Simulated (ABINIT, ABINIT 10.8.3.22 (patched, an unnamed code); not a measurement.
# AlN (P6_3/mmc): G0W0 on several meshes in ABINIT

Wanted: mesh dependence and cost of G0W0 for AlN (P6_3/mmc).

Main program and level: ABINIT 10.8.3.22 (patched build); LDA and many-body steps on it, plane waves.

Report form: the programs' logs are mostly left out.

## Step 1: Set-up

It takes space group P6_3/mmc (No. 194, hexagonal). The conventional cell has a = 3.312 Å, b = 3.312 Å, c = 4.188 Å, α = 90.00°, β = 90.00°, γ = 120.00°. Al has 5 N at 1.91 to 2.09 Å nearest. Nearest to N lie 5 Al at 1.91 to 2.09 Å. Farther neighbours and most contacts between anions are not listed.

The cell and positions are those that the Materials Project relaxed with its own functionals (PBE, PBE+U or r2SCAN), kept fixed. This is not the form that AlN usually takes at ambient conditions.

## Step 2: Empty states on the mesh, 3×3×2 mesh, 78 bands

This step: ABINIT 10.8.3.22 (patched build); DFT, LDA, plane waves, norm-conserving pseudopotentials.

The sums over transitions need many empty states on a uniform mesh; this step solves for them.

Input file run.abi:

```
acell 3*1.0 Angstrom
rprim 
  3.312115741816 -0.000000000004 0.000000000000
  -1.656057870905 2.868376372688 0.000000000000
  0.000000000000 0.000000000000 4.187563000000
ntypat 2
znucl 13 7
natom 4
typat 1 1 2 2
xred 
  0.333333333333 0.666666666667 0.750000000000
  0.666666666667 0.333333333333 0.250000000000
  0.333333333333 0.666666666667 0.250000000000
  0.666666666667 0.333333333333 0.750000000000
pp_dirpath "pseudos"
pseudos "Al.upf, N.upf"
ecut 36
ngkpt 3 3 2
nshiftk 1
shiftk 0 0 0
kptopt 1
chksymbreak 0
iscf -2
irdden 1
istwfk *1
nband 78
nbdbuf 6
tolwfr 1e-09
nstep 60
prtvol 0
indata_prefix "in"
outdata_prefix "out"
tmpdata_prefix "tmp"
```

Launch:

```bash
abinit run.abi > log
```

Wall time 25 s (1 MPI rank of Arm Neoverse V2, shared host); peak memory 0.08 GiB.

Numbers from this step:

```yaml
gap: 3.298 eV
k_of_the_valence_top: 0, 0, 0
k_of_the_conduction_bottom: 0, 0, 0
least_direct_gap: 3.298 eV
k_points_computed: 6
lowest_point_of_the_top_converged_band_above_the_valence_top: 62.0673 eV
```

On this mesh the gap is 3.298 eV.

The density comes from a self-consistent run that is not shown.

## Step 3: Screening, 3×3×2 mesh, 34 bands, screening to 114.3 eV

The RPA dielectric matrix is built and inverted for each q.

This step: RPA screening on LDA, plane waves, norm-conserving pseudopotentials.

run.abi: that of step 2 with these lines changed.

```diff
@@ -22,10 +22,11 @@
 chksymbreak 0
-iscf -2
-irdden 1
 istwfk *1
-nband 78
-nbdbuf 6
-tolwfr 1e-09
-nstep 60
-prtvol 0
+occopt 1
+irdwfk 1
+optdriver 3
+nband 34
+ecuteps 4.2
+inclvkb 2
+awtr 1
+symchi 1
 indata_prefix "in"
```

Launch:

```bash
abinit run.abi > log
```

Run time: 4.6 s. Hardware: 1 MPI rank; peak memory 0.12 GiB.

This step gave:

```
ε∞ with local fields, on this mesh, along the program's q direction : 4.895
the same without local fields                                       : 5.340
plasma frequency                                                    : 23.55 eV
plane waves in the screening matrix                                 : 109
```

Local fields lower ε∞ by 8 %. On a Γ-centred mesh this coarse the value itself is usually too large, while a short band sum pulls it down.

## Step 4: 3×3×2

The self-energy is evaluated for the states that the input lists, and the levels follow from it, in one-shot runs by the linearised quasiparticle equation.

This step: G0W0 on LDA, plane waves, norm-conserving pseudopotentials.

run.abi: that of step 3 with these lines changed.

```diff
@@ -25,8 +25,15 @@
 irdwfk 1
-optdriver 3
+optdriver 4
 nband 34
+gwcalctyp 0
+ecutsigx 36
+symsigma 1
+nkptgw 1
+kptgw 
+  0.0000000000 0.0000000000 0.0000000000
+bdgw 
+  6 10
 ecuteps 4.2
-inclvkb 2
-awtr 1
-symchi 1
+irdscr 1
+ppmodel 1
 indata_prefix "in"
```

Launch:

```bash
abinit run.abi > log
```

Run time: 2.3 s. Hardware: 1 MPI rank; peak memory 0.13 GiB.

Numbers from this step:

* G0W0 gap on the points computed: 4.402 eV
* starting gap on the mesh: 3.298 eV
* k of the valence top: 0, 0, 0
* k of the conduction bottom: 0, 0, 0
* Z at the valence top: 0.799
* Z at the conduction bottom: 0.821
* least direct G0W0 gap on the computed points: 4.402 eV

The gap on the mesh goes from 3.30 eV to 4.40 eV, a correction of +1.10 eV.

## Step 5: Empty states on the mesh, 3×3×4 mesh, 38 bands

This step: DFT, LDA, plane waves, norm-conserving pseudopotentials.

run.abi: that of step 4 with these lines changed.

```diff
@@ -17,3 +17,3 @@
 ecut 36
-ngkpt 3 3 2
+ngkpt 3 3 4
 nshiftk 1
@@ -22,18 +22,10 @@
 chksymbreak 0
+iscf -2
+irdden 1
 istwfk *1
-occopt 1
-irdwfk 1
-optdriver 4
-nband 34
-gwcalctyp 0
-ecutsigx 36
-symsigma 1
-nkptgw 1
-kptgw 
-  0.0000000000 0.0000000000 0.0000000000
-bdgw 
-  6 10
-ecuteps 4.2
-irdscr 1
-ppmodel 1
+nband 38
+nbdbuf 4
+tolwfr 1e-09
+nstep 60
+prtvol 0
 indata_prefix "in"
```

Launch:

```bash
abinit run.abi > log
```

It took 14 s on 1 MPI rank; peak memory 0.07 GiB.

Numbers from this step:

- gap: 3.298 eV
- k of the valence top: 0, 0, 0
- k of the conduction bottom: 0, 0, 0
- least direct gap: 3.298 eV
- k points computed: 9
- lowest point of the top converged band, above the valence top: 31.30 eV

On this mesh the gap is 3.298 eV.

## Step 6: Screening, 3×3×4 mesh, 34 bands, screening to 114.3 eV

This step: RPA screening on LDA, plane waves, norm-conserving pseudopotentials.

run.abi: that of step 5 with these lines changed.

```diff
@@ -22,10 +22,11 @@
 chksymbreak 0
-iscf -2
-irdden 1
 istwfk *1
-nband 38
-nbdbuf 4
-tolwfr 1e-09
-nstep 60
-prtvol 0
+occopt 1
+irdwfk 1
+optdriver 3
+nband 34
+ecuteps 4.2
+inclvkb 2
+awtr 1
+symchi 1
 indata_prefix "in"
```

Launch:

```bash
abinit run.abi > log
```

Run time: 8.2 s. Hardware: 1 MPI rank; peak memory 0.14 GiB.

Numbers from this step:

```
ε∞ with local fields, on this mesh, along the program's q direction : 4.779
the same without local fields                                       : 5.222
plasma frequency                                                    : 23.55 eV
plane waves in the screening matrix                                 : 109
```

## Step 7: 3×3×4

This step: G0W0 on LDA, plane waves, norm-conserving pseudopotentials.

run.abi: that of step 6 with these lines changed.

```diff
@@ -25,8 +25,15 @@
 irdwfk 1
-optdriver 3
+optdriver 4
 nband 34
+gwcalctyp 0
+ecutsigx 36
+symsigma 1
+nkptgw 1
+kptgw 
+  0.0000000000 0.0000000000 0.0000000000
+bdgw 
+  6 10
 ecuteps 4.2
-inclvkb 2
-awtr 1
-symchi 1
+irdscr 1
+ppmodel 1
 indata_prefix "in"
```

Launch:

```bash
abinit run.abi > log
```

It took 2.6 s on 1 MPI rank; peak memory 0.17 GiB.

Numbers from this step:

- G0W0 gap on the points computed: 4.372 eV
- starting gap on the mesh: 3.298 eV
- k of the valence top: 0, 0, 0
- k of the conduction bottom: 0, 0, 0
- Z at the valence top: 0.803
- Z at the conduction bottom: 0.825
- least direct G0W0 gap on the computed points: 4.372 eV

Against G0W0 in ABINIT (3×3×2 mesh, 34 bands, screening to 114.3 eV, Godby-Needs plasmon pole), the gap moves by −0.030 eV.

## Step 8: The runs together

Times are wall times on 1 MPI rank of Arm Neoverse V2, shared host, good to a factor of about two. A run's time includes the screening step that it read.

| run | mesh | bands | screening cutoff (eV) | DFT gap (eV) | gap on the mesh (eV) | direct (eV) | ε∞ used | time |
| --- | --- | --- | --- | --- | --- | --- | --- | --- |
| 3×3×2 | 3×3×2 | 34 | 114.3 | 3.298 | 4.402 | 4.402 | 4.89 | 6.8 s |
| 3×3×4 | 3×3×4 | 34 | 114.3 | 3.298 | 4.372 | 4.372 | 4.78 | 11 s |

## Step 9: Outcome

```json
{"3×3×2": "4.402 eV", "3×3×4": "4.372 eV", "known limits": "not at the basis limit; coarse k mesh"}
```

**Reading.** 3×3×4: −0.030 eV against 3×3×2. Bands and cutoff are finite, so the gap is not at the basis limit. The miss can reach some tenths of an eV and take either sign; the mesh is an error of its own. In the G0W0 runs levels were corrected at 1 k point alone, so a gap called «on the mesh» is the least over those, and an edge elsewhere would be missed. The 3×3×2 mesh is coarse for this cell, which bears on the long-range parts of exchange and screening.

[Paths, hosts, dates, memory and timing lines, banners, echoed tables and standing remarks are left out of the program output.]

[Logs are printed without paths, hosts, clocks, repeated set-up lines and the standing remarks that a program may print on its own settings, such as how far it seeks lower states.]

[Runs of the session that timed out or met a known fault of the program may be left out.]

[Hosts, paths, dates, database ids (printed as entryN), source tags and the programs' standing remarks are cut or masked in the printed files.]

[G0W0 gaps are taken among the corrected bands and points alone; a level outside them can change the order at an edge.]

[Where the unnamed code stands beside ABINIT at settings called matched, ABINIT's density can come from a denser mesh and the files from another edition; pairs whose starting gaps differed by over 0.03 eV were left out, so agreement reads better than it is.]
